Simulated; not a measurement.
# CaS (Oldhamite, Fm-3m): a volume series of phonon spectra, part 3 of 4

Wanted: mode Grüneisen parameters of CaS (Oldhamite) and a free-energy fit over volumes.

Experimental results on record:
- heat capacity C_P per formula unit 47.4 J/mol/K near room temperature (given in “High-Throughput Prediction of Finite-Temperature Properties using the Quasi-Harmonic Approximation”, 2016, arXiv:1603.06924)

DFT LDA, scalar-relativistic, plane waves, PAW.

So far, highest frequency (cm⁻¹): step 5 (phonons, V/V0 1) 353.

The database entry behind the starting cell differs from later determinations by our own check (0.1 to 0.3 % short, probably kX units), so it need not match the best structure at ambient conditions.

### Step 9. Lattice dynamics at this volume, V/V0 0.985

Phonons at this volume give one point of F(V, T); meshes stay fixed along the series.

input.yaml

```yaml
crystal:
  lattice:
    - [0.0, 2.7679044602, 2.7679044602]
    - [2.7679044602, 0.0, 2.7679044602]
    - [2.7679044602, 2.7679044602, 0.0]
  atoms:
    - { symbol: Ca, position: [0.0, 0.0, 0.0] }
    - { symbol: S, position: [0.5, 0.5, 0.5] }
kpoints:
  mp_grid: { grid: [8, 8, 8] }
hamiltonian:
  xc: lda
scf:
  occupations: { method: fixed }
output:
  eigenvalues: true
phonons:
  method: dfpt
  dielectric: true
  rigid_motions: translations
  qmesh: [4, 4, 4]
  temperatures: { t_max: 1000, t_step: 50 }
  qpath:
    path:
      - [[0.0, 0.0, 0.0], [0.5, 0.0, 0.5], [0.625, 0.25, 0.625]]
      - [[0.375, 0.375, 0.75], [0.0, 0.0, 0.0], [0.5, 0.5, 0.5], [0.5, 0.25, 0.75], [0.5, 0.0, 0.5]]
    npoints: 10
```

Run with:

```sh
> dft run input.yaml --threads 4 --pin off --max-ram 8192MiB --backend cpu --events-out ev --progress --plain --runs-dir out
```

Numbers of over 12 decimals in the logs are rounded to 6 here.

The log of the run:

```text
[...]
Crystal: 2 atoms, lattice volume = 42.411 Å³
Basis set: ecut = 420 eV, 869 PW (Γ), exchange–correlation on 54×54×54 points (8 copies of the dense FFT grid, shifted against one another)
Bands: 12, of which v1, the nominal top of the filled ones, is band 8 counted from 1 (7 counted from 0)
Symmetry: 48 space group operations
k-points: 59 of 512 (irreducible under 8 space group operations, time reversal used)
[...]
optical modes at Γ + LO–TO along q̂ = [0.0000, 1.0000, 0.0000]:
      ω (cm⁻¹)  modes    IR ((D/Å)²/amu)
        250.25      2            14.3170
        358.78      1             7.1585
  optical modes at Γ + LO–TO along q̂ = [0.0000, 0.0000, 1.0000]:
      ω (cm⁻¹)  modes    IR ((D/Å)²/amu)
        250.25      2            14.3170
        358.78      1             7.1585
--- Phonons (arbitrary-q DFPT): 8 irreducible q on the 4×4×4 mesh ---
[...]
interpolated dispersion: 63 rows × 6 modes
[...]
[key lines of the parts left out:]
SCF converged after 7 iterations
Free energy (F): -2646.698225 eV
Fermi energy:    6.665343 eV
```

Run time: 61 s. Hardware: 4 threads of Arm Neoverse V2, shared host; peak memory 0.82 GiB.

LO-TO term included. Phonon branches along the path, in cm⁻¹:

| point | branch 1 | branch 2 | branch 3 | branch 4 | branch 5 | branch 6 |
| --- | --- | --- | --- | --- | --- | --- |
| Γ | 0 | 0 | 0 | 250 | 250 | 359 |
| halfway | 90 | 90 | 198 | 256 | 256 | 292 |
| X | 122 | 122 | 186 | 259 | 259 | 276 |
| halfway | 131 | 144 | 183 | 255 | 264 | 275 |
| U | 152 | 174 | 191 | 243 | 270 | 272 |
| jump to K | 152 | 174 | 191 | 243 | 270 | 272 |
| halfway | 106 | 144 | 191 | 228 | 260 | 319 |
| Γ | 0 | 0 | 0 | 250 | 250 | 359 |
| halfway | 112 | 112 | 162 | 242 | 242 | 344 |
| L | 179 | 179 | 215 | 215 | 276 | 289 |
| halfway | 170 | 171 | 226 | 227 | 267 | 273 |
| W | 161 | 161 | 211 | 237 | 269 | 269 |
| halfway | 136 | 162 | 180 | 255 | 263 | 274 |
| X | 122 | 122 | 186 | 259 | 259 | 276 |

The phonon branches as a text plot (rows in cm⁻¹):

```
    351 |***                      **********
    336 |   *                    *          **
    321 |    **                 *             **
    306 |                      *                *
    292 |      *                                 **
    277 |           ******** **                  ********* ******
    262 |   *************  *********            *     ***********
    247 |***            *** ***   ***********  *            **
    232 |                  *    **           ***     *******
    217 |       **         *****              * ****** ****
    202 |      *  **                                       *
    187 |           *******     *            *              * ***
    172 |    **          *******                *********  ***
    157 |               * * *    *          *  *         ***  *
    142 |              ***   ** *             *             **
    127 |   *       ****       * ***       * *                ***
    112 |        ***            *           *
     97 |  *   **                 **      **
     82 |    **                  *  *
     67 |   *                     ***    **
     52 | *                         *    *
     37 |  *                         *  *
     22 | *                          *  *
      7 |*                            **
         Γ           X  U|K            Γ         L        W     X
```

No mode is imaginary beyond numerical noise at the solved wavevectors. The highest zone-centre mode (no LO–TO term) moved by +3.2 % for a volume change of -1.5 %.

### Step 10. A cell at another volume, V/V0 1.03

Symmetry fixes every atom, so a single point at the scaled cell gives the energy and pressure of this member.

The cell differs from the one that the last finished run ended in (a 3.914 → 3.973 Å, b 3.914 → 3.973 Å, c 3.914 → 3.973 Å).

input.yaml, the sections that differ from step 9:

```yaml
crystal:
  lattice:
    - [0.0, 2.8094292103, 2.8094292103]
    - [2.8094292103, 0.0, 2.8094292103]
    - [2.8094292103, 2.8094292103, 0.0]
  atoms:
    - { symbol: Ca, position: [0.0, 0.0, 0.0] }
    - { symbol: S, position: [0.5, 0.5, 0.5] }
output:
  forces: true
  stress: true
  eigenvalues: true
# kpoints, hamiltonian, scf: as in step 9
# phonons: removed
```

The log of the run:

```text
[...]
Crystal: 2 atoms, lattice volume = 44.349 Å³
Basis set: ecut = 420 eV, 893 PW (Γ)
Bands: 12, of which v1, the nominal top of the filled ones, is band 8 counted from 1 (7 counted from 0)
Symmetry: 48 space group operations
[...]
k-points: 29 of 512
[...]
--- Band table (eV; the first three rows and the last of 29) ---
  k-point 0: bands = [... 4 lower, -5.2718, 6.1680, 6.1680, 6.1680, 10.1215, 10.1215, 10.1215, 10.2992]
  k-point 1: bands = [... 4 lower, -5.1497, 5.4520, 5.9135, 5.9135, 10.1413, 10.3653, 10.3653, 11.0927]
  k-point 2: bands = [... 4 lower, -4.8393, 4.2077, 5.4237, 5.4237, 10.2779, 10.9808, 10.9808, 12.3304]
  k-point 28: bands = [... 4 lower, -4.4500, 4.2681, 4.2681, 4.4917, 10.8520, 10.8520, 12.1004, 12.6177]
[key lines of the parts left out:]
SCF converged after 6 iterations
Free energy (F): -2646.692663 eV
Fermi energy:    6.168040 eV
P = ⅓ Tr σ = -1.8706 GPa (-18.706 kbar)
```

Elapsed: 0.41 s, on 4 threads; peak memory 0.27 GiB; 1.1 s of CPU time.

The run ends at a pressure of -1.87 GPa.

### Step 11. Lattice dynamics at this volume, V/V0 1.03

The same q-mesh and k-mesh are kept at every volume, so that much of their error can cancel in the differences.

input.yaml, the sections that differ from step 10:

```yaml
output:
  eigenvalues: true
phonons:
  method: dfpt
  dielectric: true
  rigid_motions: translations
  qmesh: [4, 4, 4]
  temperatures: { t_max: 1000, t_step: 50 }
  qpath:
    path:
      - [[0.0, 0.0, 0.0], [0.5, 0.0, 0.5], [0.625, 0.25, 0.625]]
      - [[0.375, 0.375, 0.75], [0.0, 0.0, 0.0], [0.5, 0.5, 0.5], [0.5, 0.25, 0.75], [0.5, 0.0, 0.5]]
    npoints: 10
# crystal, kpoints, hamiltonian, scf: as in step 10
```

The log of the run:

```text
[...]
Crystal: 2 atoms, lattice volume = 44.349 Å³
Basis set: ecut = 420 eV, 893 PW (Γ), exchange–correlation on 54×54×54 points (8 copies of the dense FFT grid, shifted against one another)
Bands: 12, of which v1, the nominal top of the filled ones, is band 8 counted from 1 (7 counted from 0)
Symmetry: 48 space group operations
k-points: 59 of 512 (irreducible under 8 space group operations, time reversal used)
[...]
optical modes at Γ + LO–TO along q̂ = [0.0000, 1.0000, 0.0000]:
      ω (cm⁻¹)  modes    IR ((D/Å)²/amu)
        227.51      2            14.3887
        341.97      1             7.1943
  optical modes at Γ + LO–TO along q̂ = [0.0000, 0.0000, 1.0000]:
      ω (cm⁻¹)  modes    IR ((D/Å)²/amu)
        227.51      2            14.3887
        341.97      1             7.1943
--- Phonons (arbitrary-q DFPT): 8 irreducible q on the 4×4×4 mesh ---
[...]
interpolated dispersion: 63 rows × 6 modes
[...]
[key lines of the parts left out:]
SCF converged after 7 iterations
Free energy (F): -2646.692664 eV
Fermi energy:    6.168101 eV
```

Elapsed: 61 s, on 4 threads; peak memory 0.86 GiB; 3.9 min of CPU time.

No mode is imaginary beyond numerical noise at the solved wavevectors. The highest zone-centre mode (no LO–TO term) moved by -6.2 % for a volume change of +3.0 %.

### Step 12. A cell at another volume, V/V0 0.97

Symmetry fixes every atom, so a single point at the scaled cell gives the energy and pressure of this member.

The cell differs from the one that the last finished run ended in (a 3.973 → 3.894 Å, b 3.973 → 3.894 Å, c 3.973 → 3.894 Å).

input.yaml, the sections that differ from step 11:

```yaml
crystal:
  lattice:
    - [0.0, 2.753782253, 2.753782253]
    - [2.753782253, 0.0, 2.753782253]
    - [2.753782253, 2.753782253, 0.0]
  atoms:
    - { symbol: Ca, position: [0.0, 0.0, 0.0] }
    - { symbol: S, position: [0.5, 0.5, 0.5] }
output:
  forces: true
  stress: true
  eigenvalues: true
# kpoints, hamiltonian, scf: as in step 11
# phonons: removed
```

The log of the run:

```text
[...]
Crystal: 2 atoms, lattice volume = 41.766 Å³
Basis set: ecut = 420 eV, 869 PW (Γ)
Bands: 12, of which v1, the nominal top of the filled ones, is band 8 counted from 1 (7 counted from 0)
Symmetry: 48 space group operations
[...]
k-points: 29 of 512
[...]
--- Band table (eV; the first three rows and the last of 29) ---
  k-point 0: bands = [... 4 lower, -4.8133, 6.8419, 6.8419, 6.8419, 10.7575, 10.7575, 10.7575, 11.3791]
  k-point 1: bands = [... 4 lower, -4.6715, 6.0866, 6.5532, 6.5532, 10.8202, 11.0214, 11.0214, 11.9793]
  k-point 2: bands = [... 4 lower, -4.3106, 4.7623, 6.0085, 6.0085, 10.9858, 11.6870, 11.6870, 13.1805]
  k-point 28: bands = [... 4 lower, -3.8893, 4.8277, 4.8277, 5.0326, 11.5720, 11.5720, 12.9551, 13.5471]
[key lines of the parts left out:]
SCF converged after 6 iterations
Free energy (F): -2646.691664 eV
Fermi energy:    6.841905 eV
P = ⅓ Tr σ = 2.2048 GPa (22.048 kbar)
```

Wall time 0.42 s (4 threads); peak memory 0.27 GiB; 1.1 s of CPU time.

The run ends at a pressure of 2.20 GPa.

### Step 13. Lattice dynamics at this volume, V/V0 0.97

The same q-mesh and k-mesh are kept at every volume, so that much of their error can cancel in the differences.

input.yaml, the sections that differ from step 12:

```yaml
output:
  eigenvalues: true
phonons:
  method: dfpt
  dielectric: true
  rigid_motions: translations
  qmesh: [4, 4, 4]
  temperatures: { t_max: 1000, t_step: 50 }
  qpath:
    path:
      - [[0.0, 0.0, 0.0], [0.5, 0.0, 0.5], [0.625, 0.25, 0.625]]
      - [[0.375, 0.375, 0.75], [0.0, 0.0, 0.0], [0.5, 0.5, 0.5], [0.5, 0.25, 0.75], [0.5, 0.0, 0.5]]
    npoints: 10
# crystal, kpoints, hamiltonian, scf: as in step 12
```

The log of the run:

```text
[...]
Crystal: 2 atoms, lattice volume = 41.766 Å³
Basis set: ecut = 420 eV, 869 PW (Γ), exchange–correlation on 54×54×54 points (8 copies of the dense FFT grid, shifted against one another)
Bands: 12, of which v1, the nominal top of the filled ones, is band 8 counted from 1 (7 counted from 0)
Symmetry: 48 space group operations
k-points: 59 of 512 (irreducible under 8 space group operations, time reversal used)
[...]
optical modes at Γ + LO–TO along q̂ = [0.0000, 1.0000, 0.0000]:
      ω (cm⁻¹)  modes    IR ((D/Å)²/amu)
        258.08      2            14.3020
        364.69      1             7.1510
  optical modes at Γ + LO–TO along q̂ = [0.0000, 0.0000, 1.0000]:
      ω (cm⁻¹)  modes    IR ((D/Å)²/amu)
        258.08      2            14.3020
        364.69      1             7.1510
--- Phonons (arbitrary-q DFPT): 8 irreducible q on the 4×4×4 mesh ---
[...]
interpolated dispersion: 63 rows × 6 modes
[...]
[key lines of the parts left out:]
SCF converged after 7 iterations
Free energy (F): -2646.691666 eV
Fermi energy:    6.841940 eV
```

The job ended after 54 s (4 threads; peak memory 0.84 GiB).

No mode is imaginary beyond numerical noise at the solved wavevectors. The highest zone-centre mode (no LO–TO term) moved by +6.4 % for a volume change of -3.0 %.

### Step 14. Single point at a scaled cell, V/V0 1.05

Symmetry fixes every atom, so a single point at the scaled cell gives the energy and pressure of this member.

The cell differs from the one that the last finished run ended in (a 3.894 → 3.999 Å, b 3.894 → 3.999 Å, c 3.894 → 3.999 Å).

input.yaml, the sections that differ from step 13:

```yaml
crystal:
  lattice:
    - [0.0, 2.8274967757, 2.8274967757]
    - [2.8274967757, 0.0, 2.8274967757]
    - [2.8274967757, 2.8274967757, 0.0]
  atoms:
    - { symbol: Ca, position: [0.0, 0.0, 0.0] }
    - { symbol: S, position: [0.5, 0.5, 0.5] }
output:
  forces: true
  stress: true
  eigenvalues: true
# kpoints, hamiltonian, scf: as in step 13
# phonons: removed
```

The log of the run:

```text
[...]
Crystal: 2 atoms, lattice volume = 45.210 Å³
Basis set: ecut = 420 eV, 893 PW (Γ)
Bands: 12, of which v1, the nominal top of the filled ones, is band 8 counted from 1 (7 counted from 0)
Symmetry: 48 space group operations
[...]
k-points: 29 of 512
[...]
--- Band table (eV; the first three rows and the last of 29) ---
  k-point 0: bands = [... 4 lower, -5.4125, 5.9615, 5.9615, 5.9615, 9.9224, 9.9224, 9.9224, 9.9683]
  k-point 1: bands = [... 4 lower, -5.2962, 5.2575, 5.7170, 5.7170, 9.9250, 10.1600, 10.1600, 10.7690]
  k-point 2: bands = [... 4 lower, -5.0005, 4.0379, 5.2435, 5.2435, 10.0563, 10.7599, 10.7599, 12.0660]
  k-point 28: bands = [... 4 lower, -4.6219, 4.0979, 4.0979, 4.3257, 10.6277, 10.6277, 11.8347, 12.3288]
[key lines of the parts left out:]
SCF converged after 6 iterations
Free energy (F): -2646.679596 eV
Fermi energy:    5.961534 eV
P = ⅓ Tr σ = -2.9720 GPa (-29.720 kbar)
```

Wall time 0.42 s (4 threads); peak memory 0.27 GiB.

The run ends at a pressure of -2.97 GPa.

(Part 3 of 4 ends here.)

[Logs are printed without paths, hosts, clocks, repeated set-up lines and the standing remarks that a program may print on its own settings, such as how far it seeks lower states.]

[Hosts, paths, dates, database ids (printed as entryN), source tags and the programs' standing remarks are cut or masked in the printed files.]

[A step with changed settings may run another functional than the one named; its input shows which.]

[Of the runs on displaced cells, only some may be shown.]
